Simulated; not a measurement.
# SiC (F-43m): Bi_Si, q = +1, part 2 of 2

One charge state (+1) of a substitutional impurity in SiC (F-43m), run in a cell of 54 host atoms with 1 Si taken out and 1 Bi put in.

Plane-wave PAW DFT, r2SCAN; relaxation and single points of a defect supercell at fixed charge in a uniform background.

So far: Set-up; Relaxing the atoms, r2SCAN.

## (3) Single point on the relaxed structure

Level of this step: plane-wave PAW DFT, r2SCAN; single point of a charged defect supercell on the structure relaxed with r2SCAN; PAW set soft_1.

This run also reports how far each state near the gap is spread.

qp1.point/input.yaml reads:

```yaml
crystal:
  checkpoint: "../qp1.relax.run"
  host: checkpoint
total_charge: 1
basis:
  ecutwfc: 500
  xc_grid: 2
hamiltonian:
  xc: r2scan
  pseudopotentials: { kind: paw, paw: { folder: soft_1 } }
kpoints:
  mp_grid: { grid: [2, 2, 2], shift: [0.5, 0.5, 0.5] }
scf:
  occupations: { method: fixed }
  max_iter: 100
output:
  forces: true
  eigenvalues: true
  charged_corrections:
    epsilon: 7.06
    static_epsilon: 10.43
    defect_position: [0.333333, 0.666667, 0.666667]
  eigenstates: { localisation: true }
  populations: true
  band_densities: [{ bands: [v1, v1] }, { bands: [c1, c1] }]
  write_density: true
  write_potential: true
  volumetric_format: npy
checkpoint:
  read: "../qp1.relax.run"
  write: "../qp1.point.run"
  compress: false
  write_wavefunctions: false
  write_every: 100000
```

Launch:

```
$ dft run input.yaml --threads 4 --pin off --max-ram 7536MiB --backend cpu --events-out ev --progress --plain --runs-dir out
```

Numbers of over 12 decimals in the logs are rounded to 6 here.

Output:

```text
[...]
Warning: the atoms were moved onto the symmetric positions of the space group found under crystal.symmetry.tolerance 1.0e-5 (fractional; [...]
Warning: checkpoint.read: the run can stay near the saved state's solution: 38 site(s) moved relative to the saved geometry (max |Δs| = 2.925e-6 fractional); [...]
crystal.checkpoint: the structure is that of <dir>, a `relax` run, at its step 6: its result, under r2scan at a charge of 1 e; 54 atoms read, 0 with a starting moment; crystal.structure_sha256 for this input is
[...]
Crystal: 54 atoms, lattice volume = 558.142 Å³
Basis set: ecut = 500 eV, 14163 PW (Γ), exchange–correlation on 144×144×144 points (8 copies of the dense FFT grid, shifted against one another)
Bands: 167, of which v1, the nominal top of the filled ones, is band 113 counted from 1 (112 counted from 0)
Symmetry: 2 space group operations
[...]
k-points: 3 of 8 (time reversal used)
[...]
SCF iter   1: F=—  HF=-35845.576447 eV  |F-HF|=—  |Δ(HF+E_count)|=         —  Δρ=1.63e-6  dr2=1.36e-8  dr2_τ=6.28e-8  ethr=1.39e-7  ⟨swp⟩=4.0  Hψ=3283  notcnv=0  defer=155
eigensolver tolerance schedule: the retry pair's looser diagonalisation over-reported the residual by 22969.10 of it (diagonalisation noise at an unbounded share of the residual, at the tolerance the schedule requests for it); [...]
[...]
SCF iter   2: F=—  HF=-35845.576215 eV  |F-HF|=—  |Δ(HF+E_count)|=   2.33e-4  Δρ=1.04e-6  dr2=5.43e-9  dr2_τ=7.34e-10  ethr=6.04e-12  ⟨swp⟩=23.7  Hψ=5672  notcnv=0
SCF iter   3: F=-35845.576215 eV  HF=-35845.576215 eV  |F-HF|=2.69e-10  |Δ(HF+E_count)|=  1.38e-10  Δρ=5.81e-7  dr2=1.50e-9  dr2_τ=2.93e-11  ethr=2.40e-12  ⟨swp⟩=6.0  Hψ=2562  notcnv=0
SCF 1 converged in 3 iterations: F = -35845.576215 eV  dr2 = 1.50e-9
[...]
SCF converged after 3 iterations
Free energy (F): -35845.576215 eV
[...]
Internal energy: -35845.576215 eV  (E = F + TS)
E sigma→0 (E₀):  -35845.576215 eV
Fermi energy:    9.760293 eV
[...]
--- Forces (eV/Å), atoms counted from 1 ---
  atom   1  Si    -0.00060203    -0.00018180    -0.00018180
  atom   2  C      0.00003694     0.00010449     0.00010449
  [... 10 atoms left out ...]
  atom  13  Si     0.00101130     0.00040907    -0.00050555
  [... 4 atoms left out ...]
  atom  18  C     -0.00084242     0.00105651     0.00105651
  [... 6 atoms left out ...]
  atom  25  Si     0.00028031     0.00121417    -0.00001541
  [... 3 atoms left out ...]
  atom  29  Si    -0.00180966     0.00069141    -0.00133088
  atom  30  C      0.00086491    -0.00059589    -0.00079634
  atom  31  Si    -0.00145484    -0.00047556     0.00118241
  [... 2 atoms left out ...]
  atom  34  C      0.00086491    -0.00079634    -0.00059589
  atom  35  Bi     0.00226345     0.00514470     0.00514470
  atom  36  C      0.00032487    -0.00108923    -0.00108923
  [... 10 atoms left out ...]
  atom  47  Si     0.00038862     0.00056092     0.00114621
  [... 7 atoms left out ...]
  max |Σ_I F_I| component: 5.71e-4 eV/Å
--- Charged-cell corrections in eV (Makov–Payne, q = +1.000 e, ε = 7.060 of the electrons, 10.430 with the ions) ---
[...]
E_corr1          = +0.357746  (monopole, q²α_M/2εL)
  F Makov-Payne    = n/a  (the rows are of the electrons' constant alone; dft place-levels tells what screens the charge)
[...]
--- Band table (eV) ---
[...]
[... further k-points left out ...]
--- Löwdin populations: 54 sites ---
  site symbol       q [e]
     0     Si      2.9366
     1      C      4.9624
  [... 10 atoms left out ...]
    12     Si      2.9325
  [... 4 atoms left out ...]
    17      C      4.9385
  [... 6 atoms left out ...]
    24     Si      2.9325
  [... 3 atoms left out ...]
    28     Si      2.9323
    29      C      4.9386
    30     Si      2.9326
  [... 2 atoms left out ...]
    33      C      4.9386
    34     Bi     13.5699
    35      C      4.9364
  [... 10 atoms left out ...]
    46     Si      2.9325
  [... 7 atoms left out ...]
  spilling = 0.009666 (of n_electrons = 226.000000)
--- Band densities, each state counted as filled ---
  window                                       electrons  max residual (eV)  cut levels
  bands: [v1, v1]                               2.000000            9.9e-10           1
  bands: [c1, c1]                               2.000000             4.1e-5           0
```

It took 56 s on 4 threads of Arm Neoverse N1, shared host; peak memory 2.1 GiB.

States next to the filling edge at the first k-point, on the run's own zero (eigenstates.tsv). The participation number counts the atoms that a state is spread over, of 54; bands count from 0.

```
spin  band  energy (eV)  occupation  participation  largest share on  share
both   107        9.047        2.00           32.9               C12   0.06
both   108        9.101        2.00           42.5               C38   0.04
both   109        9.258        2.00           34.0               C18   0.07
both   110        9.258        2.00           34.0               C20   0.06
both   111        9.760        2.00           39.8               C42   0.04
both   112        9.760        2.00           39.8               C20   0.05
both   113       12.598        0.00           48.1              Bi35   0.04
both   114       12.727        0.00           50.2               Si9   0.03
both   115       12.727        0.00           50.2               Si9   0.03
both   116       13.056        0.00           20.5              Bi35   0.13
both   117       13.476        0.00           50.7              Bi35   0.03
```

Under r2SCAN at the first k-point of a 2×2×2 shifted mesh, the highest filled state is spread over 40 of 54 atoms, and the lowest empty one, 2.84 eV above it, is spread over 48 of 54 atoms.

Valence electrons by atom (Löwdin), nearest atoms first, with the excess over far atoms of the same element, which can also hold differences between inequivalent host sites (the log counts sites from 0):

```
atom  distance from the centre (Å)  electrons  excess
Bi35                          0.00     13.570       -
 C30                          2.11      4.939  -0.030
 C18                          2.12      4.939  -0.030
 C34                          2.12      4.939  -0.030
 C36                          2.12      4.936  -0.032
Si25                          3.13      2.933   0.000
Si47                          3.13      2.933   0.000
Si29                          3.13      2.932   0.000
```

Smooth density of the highest filled band in the ac plane at fractional y = 0.667, through the centre, with atoms of Si and Bi within 0.45 Å of it.

Values in units of 1e-2 Å⁻³, 13 rows by 16 columns, each cell a mean:
```
0.3 0.1 0.1 0.1 0.1 0.2 0.3 0.1 0.1 0.1 0.1 0.3 0.1 0.1 0.2 0.1
1.0 0.7 0.2 0.1 0.0 0.3 0.9 0.7 0.2 0.0 0.3 1.0 0.7 0.2 0.0 0.3
0.5 1.1 0.8 0.4 0.2 0.1 0.4 1.2 0.8 0.2 0.2 0.7 1.4 1.0 0.3 0.1
0.1 0.3 0.8 0.5 0.3 0.3 0.0 0.3 0.8 0.6 0.1 0.1 0.4 1.1 0.8 0.2
0.1 0.1 0.2 0.2 0.1 0.5 0.3 0.1 0.1 0.2 0.1 0.1 0.1 0.2 0.3 0.1
0.6 0.5 0.1 0.0 0.1 0.2 0.3 0.3 0.1 0.1 0.3 0.7 0.4 0.1 0.0 0.1
0.5 1.3 0.8 0.2 0.1 0.3 0.8 0.7 0.2 0.1 0.2 0.8 1.3 0.5 0.1 0.1
0.1 0.5 1.2 0.8 0.2 0.1 0.3 1.0 1.0 0.4 0.1 0.2 0.9 1.2 0.5 0.1
0.1 0.1 0.3 0.5 0.3 0.1 0.1 0.3 0.8 0.6 0.1 0.1 0.1 0.4 0.4 0.1
0.4 0.3 0.1 0.1 0.1 0.4 0.5 0.1 0.1 0.1 0.3 0.6 0.3 0.1 0.0 0.1
0.6 1.0 0.4 0.1 0.1 0.4 1.2 0.8 0.2 0.1 0.4 1.3 1.1 0.3 0.1 0.1
0.2 1.0 1.3 0.6 0.1 0.1 0.5 1.4 1.0 0.3 0.1 0.4 1.2 1.2 0.6 0.1
0.1 0.1 0.6 0.7 0.3 0.1 0.1 0.5 0.9 0.6 0.1 0.1 0.3 1.0 1.0 0.2
```
Columns run along a (9.2 Å), rows up along c (9.2 Å). Atoms in or near the plane, at fractional coordinates: Si at (0.99, 0.01), Si at (0.00, 0.33), Si at (0.99, 0.67), Si at (0.33, 0.01), Si at (0.33, 0.33), Bi at (0.33, 0.67), Si at (0.67, 0.00), Si at (0.67, 0.33), Si at (0.67, 0.67).

Smooth density of the lowest empty band in the ac plane at fractional y = 0.667, through the centre, with atoms of Si and Bi within 0.45 Å of it.

Ten steps, logarithmic in the rise over the least value, from '_' (0.08 × 1e-2 Å⁻³) to '@' (1.34 × 1e-2 Å⁻³), each cell a mean:
```
--**%%%%%%%%%%%%##==++**######%%##++--**##########**
++**%%%%%%%%%%%%%%**==**######%%%%##++**############
++++##%%%%%%%%%%%%**==++**##########**++**########**
++**########%%####**++++++**########**++****######**
++**%%%%**********++******++**####****++++****####**
==++####**--****==..++****++==******++++++====++****
----++**++++##%%%%**::==**++========--==++++++======
::==****########%%@@**::++**####++----**##########==
--**%%%%%%@@@@%%##%%%%==**##%%%%%%**==##%%%%%%@@@@##
**==##%%@@@@@@@@%%##%%****##%%%%%%##==##%%@@@@@@@@@@
##--++%%@@@@@@@@@@##++==**##%%%%%%##++++##%%%%%%%%%%
**====**%%@@@@@@%%**==++**##%%%%%%##++==**##%%%%%%##
++====++**%%%%%%%%****######%%%%%%##++==++****######
++========++##%%##++**##%%####%%%%##++==++++++++****
--..--====--==****==--******++****++::::==++==----==
::--==++**####++--::--++++++++++==--::++**********==
====**####%%%%%%##--++********##**====##%%%%%%%%%%##
**--**##%%%%@@@@%%**==**##########**==##%%@@%%%%%%%%
**====##%%%%@@@@%%##==++############++**%%@@@@%%%%%%
**++==**##%%@@@@%%##====**########**++++##%%%%@@%%%%
**++++++**##%%@@%%##++++****######****++**##%%%%@@%%
**====++++++##%%%%**==++++++****##****++++****##%%%%
==__--++++====++**==--++**++++++++++==++**++++==++**
..==******####**--::==******##**==::--++********++--
```
Columns run along a (9.2 Å), rows up along c (9.2 Å). Atoms in or near the plane, at fractional coordinates: Si at (0.99, 0.01), Si at (0.00, 0.33), Si at (0.99, 0.67), Si at (0.33, 0.01), Si at (0.33, 0.33), Bi at (0.33, 0.67), Si at (0.67, 0.00), Si at (0.67, 0.33), Si at (0.67, 0.67).

Valence density in the ac plane at fractional y = 0.667, through the centre, with atoms of Si and Bi within 0.45 Å of it. It is the smooth field of the valence electrons, not physical close to the nuclei.

Ten steps, logarithmic in the rise over the least value, from '_' (0.1 e/Å³) to '@' (7.6 e/Å³), each cell a mean:
```
..::::::::::::::....::::::::::::::....::::::::::::::
------::..____::::------::____..::------::..____..--
======::..____..::--====--..____..--====--::____..::
======--::......::--======--..__..--==++==--::__..::
==++++==------==----==++++==--::::--==++++==--::::--
====++======**##**++==========--::--==++++++====----
--==========##%%@@%%**==========::::--==========--::
..--------==**@@@@@@%%++--------::..::--==--------..
..::::::..::==##@@@@%%**--::..::::....::::::::::::..
------::..__::++##%%%%**--..__..::------::..__....::
--====--..____::==++++++--..____..--====--::______::
--======--..__..::--====--::..__..--==++==--::__..::
--==++++==--::..::--======--::..::--==++++==--::::::
--==++++++==--::::--==++++==----::--==++++++==----::
--============::::--====++====--::::============--::
..------------::..::--========--::..::--==--------..
..::::::::::::::....::----::::--::....::::::::::::::
------::..__..::--------::..__..::------::..____..::
--====--..____..--======::..____..--====--::______::
--======--..__..::==++====::..__..--==++==--::....::
--==++++==--::::--==++++++==::::::--==++++==--::::::
--==++++++==--::--==++++++====--::--==++++++====--::
--============::::--==========--::::============--..
..------------::....------------::__::------------..
```
Columns run along a (9.2 Å), rows up along c (9.2 Å). Atoms in or near the plane, at fractional coordinates: Si at (0.99, 0.01), Si at (0.00, 0.33), Si at (0.99, 0.67), Si at (0.33, 0.01), Si at (0.33, 0.33), Bi at (0.33, 0.67), Si at (0.67, 0.00), Si at (0.67, 0.33), Si at (0.67, 0.67).

From the caveats of place-levels on the r2SCAN run of this state at a 2×2×2 shifted mesh, each cut to its opening words:

- charge +1: it parts from the run at its places by a charge that spreads by about 3.3 Å along one vector (1.3 Å or more is wide), by its potential at epsilon 7.06, taken [...]
- charge +1: its alignment with the host at atomic sites is doubtful: the mean over the far sites moves by +0.1156 eV from their farther parts to their nearer, more than [...]

## (4) Outcome

| Item | Value |
| --- | --- |
| charge | +1 |
| total moment | none, the run has no spin polarisation |
| energy gained in the first finished relaxation of this state as set up | 5.92 eV, from the randomly displaced start |
| largest displacement from the ideal sites | 0.24 Å |
| neighbours of Bi35 | C 2.12, C 2.12, C 2.12, C 2.12, Si 3.13, Si 3.13, Si 3.13, Si 3.13, Si 3.13, Si 3.13, Si 3.13, Si 3.13, Si 3.13, Si 3.14 Å |
| move of Bi35 off its site | 0.00 Å |
| highest filled state at the first k-point | spread over 40 of 54 atoms |
| lowest empty state at the first k-point | 2.84 eV above it, spread over 48 of 54 atoms |

At charge +1 the cell relaxes by 5.92 eV from its start (a figure that depends in part on that start) in its first finished relaxation; after the last one (r2SCAN) atoms stand up to 0.24 Å from the ideal sites; at the first k-point the highest filled state is spread over 40 of 54 atoms and the lowest empty one lies 2.84 eV above it. place-levels (r2SCAN) holds charge +1 at 0 μB, and puts (+1/0) at 1.76 eV (with band filling) (no change of the lowest state) above the valence top, with a gap of 1.71 eV. The energy fell by 5.922 eV from the randomly displaced start; against the sites as typed, C36 ends farthest off, by 0.24 Å, once the mean shift is taken out. Against a neutral run at the same places, place-levels reads the difference in charge as wide (3.28 Å where it is widest against the cell, wide from 1.31 Å); the carrier so read can be that of either run. What this leaves open: r2SCAN makes the gap too small and tends to spread out bound carriers; spin–orbit coupling, which can matter with heavy atoms, is left out.

[Logs are printed without paths, hosts, clocks, repeated set-up lines and the standing remarks that a program may print on its own settings, such as how far it seeks lower states.]

[Hosts, paths, dates, database ids (printed as entryN), source tags and the programs' standing remarks are cut or masked in the printed files.]

[A defect's name tells the site on which it was built; relaxed atoms can leave that site.]

[For some hosts the program warned that the k-mesh of the response run may be too coarse for force constants and the static dielectric constant; such warnings are not shown here.]
